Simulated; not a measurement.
Records of electronic-structure calculations.

Quasiparticle gap of CaSnO3 (R-3). Symmetry: R-3, No. 148, trigonal system. Conventional cell: a = 5.487 Å, b = 5.487 Å, c = 15.287 Å, α = 90.00°, β = 90.00°, γ = 120.00°. Ca has 6 O at 2.29 to 2.57 Å nearest. Nearest to Sn lie 6 O at 2.01 to 2.06 Å. Nearest to O lie 2 Sn at 2.01 to 2.06 Å and 2 Ca at 2.29 to 2.57 Å. Farther neighbours and most contacts between anions are not listed. The calculation used G0W0 on HSE06, plane waves, PAW (and 1 further level or step), with cutoff 420 eV, 4×4×4 k-mesh, default PAW, empty bands 853, screening cutoff 200 eV, screening contour deformation, QP bands (v3, c3) in one of its runs. The HSE06 gap over mesh and listed points is 5.028 eV, from k = (0.167, 0.333, -0.167) to k = Γ. The G0W0@HSE06 gap over all 14 irreducible mesh points is 5.981 eV, from k = (0.000, 0.250, 0.250) to k = Γ and the GW settings are 4×4×4 mesh, 853 empty bands, screening to 200 eV. The known limits are finite bands, screening cutoff and k mesh; no spin-orbit coupling in G0W0. It took 2 runs, 5.3 min in all on 1 × NVIDIA H100 80GB HBM3 (shared by 3 runs) with 3 threads of AMD EPYC 7R13 (Zen 3), shared host (the runs of this entry). Over all 14 irreducible mesh points the G0W0 gap is 5.981 eV, from k = (0.000, 0.250, 0.250) to k = Γ. The HSE06 gap of this run on the mesh is 5.038 eV. The two states that bound the G0W0 gap lie that far apart at the start, so the correction of the gap is 5.981 − 5.038 = +0.943 eV. The valence state moves by 6.135 − 6.584 = −0.449 eV and the conduction state by 12.117 − 11.622 = +0.495 eV, on the run's own scale; how far single levels stand from their limit in bands is not shown. In doubt: masses and optical values from hybrid runs of this build are listed as unsure (in some of the runs), which bears on the screening that GW takes from such a start. The cell and positions come from the Crystallography Open Database and are kept as given unless a step says otherwise. Limits: no spin-orbit coupling.

[Runs of the session that timed out or met a known fault of the program may be left out.]

[Cells called generated may have been cut or substituted from an entry of the Crystallography Open Database or the Materials Project.]

[Hosts, paths, dates, database ids (printed as entryN), source tags and the programs' standing remarks are cut or masked in the printed files.]
